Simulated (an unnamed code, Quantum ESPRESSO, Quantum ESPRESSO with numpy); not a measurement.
# LiCl: band edges in two programs, part 3 of 4

Wanted: the same band-edge quantities of LiCl from two programs at one cell.

Quantum ESPRESSO 7.5 and the unnamed code; DFT LDA, scalar-relativistic, plane waves, PseudoDojo stringent norm-conserving pseudopotentials (the session's first sound run).

So far, gap on the ground-state mesh (eV): step 2 (ground state, Quantum ESPRESSO) 5.86.

### 6. Deformation potentials, Quantum ESPRESSO

Levels of different cells share no zero. Differences between bands need none; single edges are taken against the potential at the nuclei and a deep semicore band.

Numbers from this step:

```yaml
modulus_for_uniform_scaling_voigt: 30.2 GPa
conduction_volume_potential: -2.024 eV, from the deepest semicore band
valence_volume_potential: 1.605 eV, from the deepest semicore band
longitudinal_constants: 41.4, 41.4, 39.4 GPa, along x, y and z of the run's Cartesian frame, ions relaxed
effective_acoustic_potentials: 2.1, 2.54 eV, electrons and holes, as the scattering model takes them: the volume part, with a shear part where a uniaxial potential or b and d were obtained; below cubic symmetry the r.m.s. over the strain directions that were run, each counted once
bulk_modulus: 30.2 GPa
volume_deformation_potential_of_the_gap: -3.629 eV, dE_gap/dlnV
pressure_coefficient_of_the_gap: 116.9 meV/GPa
```

Central differences at +-0.01; hydro per unit volume strain; mean over a degenerate set; potential at the nuclei: smooth potential under a Gaussian of 0.2 Å, mean over atoms; neither reference gives absolute potentials. Deformation, by row:

```csv
strain,band,point,kx (Å⁻¹),ky (Å⁻¹),kz (Å⁻¹),"dE/d(strain), from the electrostatic potential at the nuclei (eV)",the same from the deepest semicore band (eV),lowest branch less the mean (eV),highest branch less the mean (eV)
hydro,conduction,Γ,0,0,0,-3.063,-2.024,-,-
hydro,valence,Γ,0,0,0,0.565,1.605,-,-
xx,conduction,Γ,0,0,0,-2.992,-1.896,-,-
xx,valence,Γ,0,0,0,2.067,3.163,-,-
zz,conduction,Γ,0,0,0,-3.207,-2.286,-,-
zz,valence,Γ,0,0,0,-2.614,-1.694,-,-
```

One per cent more volume, by uniform scaling, moves the gap of 5.86 eV by -36 meV.

### 7. Zone-centre phonons and dielectric response, Quantum ESPRESSO

Polar scattering is set by the two dielectric constants and the longitudinal optical modes, which linear response at the zone centre gives.

This step: DFT LDA, scalar-relativistic, plane waves, PseudoDojo stringent norm-conserving pseudopotentials (Quantum ESPRESSO 7.5).

Input file ph.in:

```
phonons
 &inputph
    prefix='x',
    outdir='./tmp',
    fildyn='g.dyn',
    tr2_ph=1.0d-16,
    epsil=.true.,
 /
0.000000000 0.000000000 0.000000000
```

Input file scf.in:

```
 &control
    calculation='scf',
    prefix='x',
    outdir='./tmp',
    pseudo_dir='./pseudo',
    tprnfor=.true.,
    tstress=.true.,
 /
 &system
    ibrav=0,
    nat=4,
    ntyp=2,
    ecutwfc=96.0,
    occupations='fixed',
    nbnd=12,
 /
 &electrons
    conv_thr=1.0d-12,
    mixing_beta=0.7,
    electron_maxstep=100,
 /
ATOMIC_SPECIES
 Li      6.9400  Li.upf
 Cl     35.4500  Cl.upf
CELL_PARAMETERS angstrom
     3.799858881    0.000000000    0.000000000
    -1.899929441    3.290774322    0.000000000
     0.000000000    0.000000000    6.038274838
ATOMIC_POSITIONS crystal
 Li     0.666666667   0.333333333   0.878940362
 Li     0.333333333   0.666666667   0.378940362
 Cl     0.666666667   0.333333333   0.496060638
 Cl     0.333333333   0.666666667   0.996060638
K_POINTS automatic
 6 6 4 0 0 0
```

Run with:

```console
> OMP_NUM_THREADS=1 mpirun -n 4 ph.x -nk 4 -in ph.in > ph.out
```

The program printed:

```text
[banner, memory and clock lines left out]
Program PHONON v.7.5

     ./tmp/x.save/

     IMPORTANT: XC functional enforced from input :
     Exchange-correlation= PW
                           (   1   4   0   0   0   0   0)
     Any further DFT definition will be discarded
     Please, verify this is what you really want

     G-vector sticks info

     Reading collected, re-writing distributed wavefunctions in ./tmp/

     Number and degeneracy of irreps per q-point
       N         xq(1)         xq(2)         xq(3)   N irreps
       1   0.000000000   0.000000000   0.000000000       8
        1   1   1   1   2   2   2   2

     Calculation of q =    0.0000000   0.0000000   0.0000000

     phonons

     bravais-lattice index     =            0
     lattice parameter (alat)  =       7.1807  a.u.
     unit-cell volume          =     509.5362 (a.u.)^3
     number of atoms/cell      =            4
     number of atomic types    =            2
     kinetic-energy cut-off    =      96.0000  Ry
     charge density cut-off    =     384.0000  Ry
     convergence threshold     =      1.0E-16
     beta                      =       0.7000
     number of iterations used =            4
     Exchange-correlation= PW
                           (   1   4   0   0   0   0   0)

     celldm(1)=    7.18069  celldm(2)=    0.00000  celldm(3)=    0.00000
     celldm(4)=    0.00000  celldm(5)=    0.00000  celldm(6)=    0.00000

     crystal axes: (cart. coord. in units of alat)
               a(1) = (  1.0000  0.0000  0.0000 )
               a(2) = ( -0.5000  0.8660  0.0000 )
               a(3) = (  0.0000  0.0000  1.5891 )

     reciprocal axes: (cart. coord. in units 2 pi/alat)
               b(1) = (  1.0000  0.5774 -0.0000 )
               b(2) = (  0.0000  1.1547  0.0000 )
               b(3) = (  0.0000 -0.0000  0.6293 )

     Atoms inside the unit cell:

     Cartesian axes

     site n.  atom      mass           positions (alat units)
        1  Li      6.9400   tau(    1) = (    0.50000    0.28868    1.39671  )
        2  Li      6.9400   tau(    2) = (   -0.00000    0.57735    0.60217  )
        3  Cl     35.4500   tau(    3) = (    0.50000    0.28868    0.78828  )
        4  Cl     35.4500   tau(    4) = (   -0.00000    0.57735    1.58282  )

     Computing dynamical matrix for
                    q = (   0.0000000   0.0000000   0.0000000 )

     13 Sym.Ops. (with q -> -q+G )

     G cutoff =  501.5384  (  64787 G-vectors)     FFT grid: ( 45, 45, 72)
     number of k points=    21
                       cart. coord. in units 2pi/alat
        k(    1) = (   0.0000000   0.0000000   0.0000000), wk =   0.0138889
        k(    2) = (   0.0000000   0.0000000   0.1573239), wk =   0.0277778
        k(    3) = (   0.0000000   0.0000000  -0.3146477), wk =   0.0138889
        k(    4) = (   0.0000000   0.1924501   0.0000000), wk =   0.0833333
        k(    5) = (   0.0000000   0.1924501   0.1573239), wk =   0.1666667
        k(    6) = (   0.0000000   0.1924501  -0.3146477), wk =   0.0833333
        k(    7) = (   0.0000000   0.3849002   0.0000000), wk =   0.0833333
        k(    8) = (   0.0000000   0.3849002   0.1573239), wk =   0.1666667
        k(    9) = (   0.0000000   0.3849002  -0.3146477), wk =   0.0833333
        k(   10) = (   0.0000000  -0.5773503   0.0000000), wk =   0.0416667
        k(   11) = (   0.0000000  -0.5773503   0.1573239), wk =   0.0833333
        k(   12) = (   0.0000000  -0.5773503  -0.3146477), wk =   0.0416667
        k(   13) = (   0.1666667   0.2886751   0.0000000), wk =   0.0833333
        k(   14) = (   0.1666667   0.2886751   0.1573239), wk =   0.1666667
        k(   15) = (   0.1666667   0.2886751  -0.3146477), wk =   0.0833333
        k(   16) = (   0.1666667   0.4811252   0.0000000), wk =   0.1666667
        k(   17) = (   0.1666667   0.4811252   0.1573239), wk =   0.3333333
        k(   18) = (   0.1666667   0.4811252  -0.3146477), wk =   0.1666667
        k(   19) = (   0.3333333   0.5773503   0.0000000), wk =   0.0277778
        k(   20) = (   0.3333333   0.5773503   0.1573239), wk =   0.0555556
        k(   21) = (   0.3333333   0.5773503  -0.3146477), wk =   0.0277778

     PseudoPot. # 1 for Li read from file:
     ./pseudo/Li.upf
     Pseudo is Norm-conserving, Zval =  3.0
     Using radial grid of 1944 points,  4 beta functions with:
                l(1) =   0
                l(2) =   0
                l(3) =   1
                l(4) =   1

     PseudoPot. # 2 for Cl read from file:
     ./pseudo/Cl.upf
     Pseudo is Norm-conserving + core correction, Zval =  7.0
     Using radial grid of 1016 points,  6 beta functions with:
                l(1) =   0
                l(2) =   0
                l(3) =   1
                l(4) =   1
                l(5) =   2
                l(6) =   2

     Mode symmetry, C_6v (6mm)  point group:

     Electric field:
     Dielectric constant
     Born effective charges as d Force / d E

     Atomic displacements:
     There are    8 irreducible representations

     Representation     1      1 modes -  To be done

     Representation     2      1 modes -  To be done

     Representation     3      1 modes -  To be done

     Representation     4      1 modes -  To be done

     Representation     5      2 modes -  To be done

     Representation     6      2 modes -  To be done

     Representation     7      2 modes -  To be done

     Representation     8      2 modes -  To be done

     Alpha used in Ewald sum =   2.8000

     Electric Fields Calculation

      thresh= 1.000E-02 alpha_mix =  0.700 |ddv_scf|^2 =  9.304E-08

      thresh= 3.050E-05 alpha_mix =  0.700 |ddv_scf|^2 =  1.271E-08

      thresh= 1.127E-05 alpha_mix =  0.700 |ddv_scf|^2 =  6.410E-11

      thresh= 8.006E-07 alpha_mix =  0.700 |ddv_scf|^2 =  7.789E-13

      thresh= 8.826E-08 alpha_mix =  0.700 |ddv_scf|^2 =  5.026E-14

      thresh= 2.242E-08 alpha_mix =  0.700 |ddv_scf|^2 =  1.756E-16

      thresh= 1.325E-09 alpha_mix =  0.700 |ddv_scf|^2 =  2.001E-18

     End of electric fields calculation

          Dielectric constant in cartesian axis

          (       2.620321846       0.000000000       0.000000000 )
          (       0.000000000       2.620321846       0.000000000 )
          (       0.000000000      -0.000000000       2.659507568 )

          Effective charges (d Force / dE) in cartesian axis without acoustic sum rule applied (asr)

           atom    1  Li    Mean Z*:        0.99440
      Ex  (        0.98675       -0.00000        0.00000 )
      Ey  (       -0.00000        0.98675        0.00000 )
      Ez  (        0.00000       -0.00000        1.00972 )
           atom    2  Li    Mean Z*:        0.99440
      Ex  (        0.98675       -0.00000       -0.00000 )
[...]
atom    4  Cl    Mean Z*:       -0.99547
      Ex  (       -0.98796       -0.00000        0.00000 )
      Ey  (       -0.00000       -0.98796       -0.00000 )
      Ez  (        0.00000       -0.00000       -1.01050 )

          Effective charges Sum: Mean:       -0.00214
             -0.00243       -0.00000        0.00000
             -0.00000       -0.00243       -0.00000
             -0.00000       -0.00000       -0.00156

          Effective charges (d Force / dE) in cartesian axis with asr applied:
           atom    1  Li    Mean Z*:        0.99494
      E*x (        0.98735        0.00000        0.00000 )
      E*y (        0.00000        0.98735        0.00000 )
      E*z (        0.00000        0.00000        1.01011 )
           atom    2  Li    Mean Z*:        0.99494
      E*x (        0.98735        0.00000       -0.00000 )
      E*y (        0.00000        0.98735       -0.00000 )
      E*z (        0.00000        0.00000        1.01011 )
           atom    3  Cl    Mean Z*:       -0.99494
      E*x (       -0.98735       -0.00000        0.00000 )
      E*y (       -0.00000       -0.98735        0.00000 )
      E*z (       -0.00000       -0.00000       -1.01011 )
           atom    4  Cl    Mean Z*:       -0.99494
      E*x (       -0.98735       -0.00000        0.00000 )
      E*y (       -0.00000       -0.98735       -0.00000 )
      E*z (       -0.00000       -0.00000       -1.01011 )

     Representation #   1 mode #   1

     Self-consistent Calculation

      thresh= 1.000E-02 alpha_mix =  0.700 |ddv_scf|^2 =  5.908E-07

      thresh= 7.686E-05 alpha_mix =  0.700 |ddv_scf|^2 =  6.445E-08

      thresh= 2.539E-05 alpha_mix =  0.700 |ddv_scf|^2 =  8.450E-10

      thresh= 2.907E-06 alpha_mix =  0.700 |ddv_scf|^2 =  1.846E-12

      thresh= 1.359E-07 alpha_mix =  0.700 |ddv_scf|^2 =  1.743E-14

      thresh= 1.320E-08 alpha_mix =  0.700 |ddv_scf|^2 =  1.420E-15

      thresh= 3.769E-09 alpha_mix =  0.700 |ddv_scf|^2 =  2.523E-17

     End of self-consistent calculation

     Convergence has been achieved

     Representation #   2 mode #   2

     Self-consistent Calculation

      thresh= 1.000E-02 alpha_mix =  0.700 |ddv_scf|^2 =  1.715E-07

      thresh= 4.141E-05 alpha_mix =  0.700 |ddv_scf|^2 =  5.198E-09

[...]
End of self-consistent calculation

     Convergence has been achieved

     Representation #   3 mode #   3

     Self-consistent Calculation

[...]
End of self-consistent calculation

     Convergence has been achieved

     Representation #   4 mode #   4

     Self-consistent Calculation

[...]
End of self-consistent calculation

     Convergence has been achieved

     Representation #   5 modes #   5   6

     Self-consistent Calculation

[...]
End of self-consistent calculation

     Convergence has been achieved

     Representation #   6 modes #   7   8

     Self-consistent Calculation

[...]
End of self-consistent calculation

     Convergence has been achieved

     Representation #   7 modes #   9  10

     Self-consistent Calculation

[...]
thresh= 1.209E-07 alpha_mix =  0.700 |ddv_scf|^2 =  4.410E-15

      thresh= 6.641E-09 alpha_mix =  0.700 |ddv_scf|^2 =  5.684E-17

     End of self-consistent calculation

     Convergence has been achieved

     Representation #   8 modes #  11  12

     Self-consistent Calculation

      thresh= 1.000E-02 alpha_mix =  0.700 |ddv_scf|^2 =  1.989E-07

      thresh= 4.460E-05 alpha_mix =  0.700 |ddv_scf|^2 =  2.589E-08

      thresh= 1.609E-05 alpha_mix =  0.700 |ddv_scf|^2 =  2.456E-10

      thresh= 1.567E-06 alpha_mix =  0.700 |ddv_scf|^2 =  1.078E-12

      thresh= 1.038E-07 alpha_mix =  0.700 |ddv_scf|^2 =  7.056E-15

      thresh= 8.400E-09 alpha_mix =  0.700 |ddv_scf|^2 =  3.311E-17

     End of self-consistent calculation

     Convergence has been achieved

     Number of q in the star =    1
     List of q in the star:
          1   0.000000000   0.000000000   0.000000000

          Dielectric constant in cartesian axis

          (       2.620321846       0.000000000       0.000000000 )
          (       0.000000000       2.620321846       0.000000000 )
          (       0.000000000      -0.000000000       2.659507568 )

          Effective charges (d Force / dE) in cartesian axis without acoustic sum rule applied (asr)

           atom    1  Li    Mean Z*:        0.99440
      Ex  (        0.98675       -0.00000        0.00000 )
      Ey  (       -0.00000        0.98675        0.00000 )
      Ez  (        0.00000       -0.00000        1.00972 )
           atom    2  Li    Mean Z*:        0.99440
      Ex  (        0.98675       -0.00000       -0.00000 )
      Ey  (       -0.00000        0.98675       -0.00000 )
      Ez  (        0.00000        0.00000        1.00972 )
           atom    3  Cl    Mean Z*:       -0.99547
      Ex  (       -0.98796       -0.00000        0.00000 )
      Ey  (       -0.00000       -0.98796        0.00000 )
      Ez  (        0.00000       -0.00000       -1.01050 )
           atom    4  Cl    Mean Z*:       -0.99547
      Ex  (       -0.98796       -0.00000        0.00000 )
      Ey  (       -0.00000       -0.98796       -0.00000 )
      Ez  (        0.00000       -0.00000       -1.01050 )

          Effective charges Sum: Mean:       -0.00214
             -0.00243       -0.00000        0.00000
             -0.00000       -0.00243       -0.00000
             -0.00000       -0.00000       -0.00156

          Effective charges (d Force / dE) in cartesian axis with asr applied:
           atom    1  Li    Mean Z*:        0.99494
      E*x (        0.98735        0.00000        0.00000 )
      E*y (        0.00000        0.98735        0.00000 )
      E*z (        0.00000        0.00000        1.01011 )
           atom    2  Li    Mean Z*:        0.99494
      E*x (        0.98735        0.00000       -0.00000 )
      E*y (        0.00000        0.98735       -0.00000 )
      E*z (        0.00000        0.00000        1.01011 )
           atom    3  Cl    Mean Z*:       -0.99494
      E*x (       -0.98735       -0.00000        0.00000 )
      E*y (       -0.00000       -0.98735        0.00000 )
      E*z (       -0.00000       -0.00000       -1.01011 )
           atom    4  Cl    Mean Z*:       -0.99494
      E*x (       -0.98735       -0.00000        0.00000 )
      E*y (       -0.00000       -0.98735       -0.00000 )
      E*z (       -0.00000       -0.00000       -1.01011 )

     Diagonalizing the dynamical matrix

     q = (    0.000000000   0.000000000   0.000000000 )

 **************************************************************************
     freq (    1) =       0.193017 [THz] =       6.438371 [cm-1]
     freq (    2) =       0.303202 [THz] =      10.113737 [cm-1]
     freq (    3) =       0.303202 [THz] =      10.113737 [cm-1]
     freq (    4) =       2.137814 [THz] =      71.309803 [cm-1]
     freq (    5) =       2.137814 [THz] =      71.309803 [cm-1]
     freq (    6) =       5.731355 [THz] =     191.177415 [cm-1]
     freq (    7) =      10.189991 [THz] =     339.901510 [cm-1]
     freq (    8) =      10.798954 [THz] =     360.214326 [cm-1]
     freq (    9) =      10.798954 [THz] =     360.214326 [cm-1]
     freq (   10) =      10.901001 [THz] =     363.618264 [cm-1]
     freq (   11) =      10.901001 [THz] =     363.618265 [cm-1]
     freq (   12) =      11.746336 [THz] =     391.815606 [cm-1]
 **************************************************************************

     Mode symmetry, C_6v (6mm)  point group:

     freq (   1-   1) =          6.4  [cm-1]   --> A_1             I+R
     freq (   2-   3) =         10.1  [cm-1]   --> E_1             I+R
     freq (   4-   5) =         71.3  [cm-1]   --> E_2             R
     freq (   6-   6) =        191.2  [cm-1]   --> B_1
     freq (   7-   7) =        339.9  [cm-1]   --> A_1             I+R
     freq (   8-   9) =        360.2  [cm-1]   --> E_2             R
     freq (  10-  11) =        363.6  [cm-1]   --> E_1             I+R
     freq (  12-  12) =        391.8  [cm-1]   --> B_1
```

Hardware: 4 MPI ranks of Arm Neoverse N1, shared host.

ε∞:

```
2.62 0.00 0.00
0.00 2.62 0.00
0.00 0.00 2.66
```

Born charge (rows field, columns displacement), before the sum rule (e), principal values of the symmetric part by kind of site:

```csv
atom,atoms with these values,low,middle,high,mean
Li1,2,0.99,0.99,1.01,0.99
Cl3,2,-1.01,-0.99,-0.99,-1.00
```

In full for Cl3:

```
-0.99  0.00  0.00
 0.00 -0.99  0.00
 0.00  0.00 -1.01
```

Normalised displacements of the dynamical-matrix file; no sum rule. Modes at Γ, with each element's share of the kinetic energy:

```csv
mode,frequency (cm⁻¹),symmetry,Li %,Cl %
1,6.4,A_1 I+R,16,84
2,10.1,E_1 I+R,16,84
3,10.1,E_1 I+R,16,84
4,71.3,E_2 R,15,85
5,71.3,E_2 R,15,85
6,191.2,B_1,2,98
7,339.9,A_1 I+R,84,16
8,360.2,E_2 R,85,15
9,360.2,E_2 R,85,15
10,363.6,E_1 I+R,84,16
11,363.6,E_1 I+R,84,16
12,391.8,B_1,98,2
```

Displacements in mode 4 (71.3 cm⁻¹), the largest set to 1:
```
Li1 -0.59  0.97  0.00
Li2  0.59 -0.97  0.00
Cl3  0.61 -1.00  0.00
Cl4 -0.61  1.00  0.00
```

Displacements in mode 8 (360.2 cm⁻¹), the largest set to 1:
```
Li1  0.61 -1.00  0.00
Li2 -0.61  1.00  0.00
Cl3  0.12 -0.19  0.00
Cl4 -0.12  0.19  0.00
```

The three lowest modes stand at up to 10 cm⁻¹ in size, where pure translations would give zero.

(Part 3 of 4 ends here.)

[Launcher and loader lines and one remark on files are left out of these logs.]

[Logs are printed without paths, hosts, clocks, repeated set-up lines and the standing remarks that a program may print on its own settings, such as how far it seeks lower states.]

[Hosts, paths, dates, database ids (printed as entryN), source tags and the programs' standing remarks are cut or masked in the printed files.]
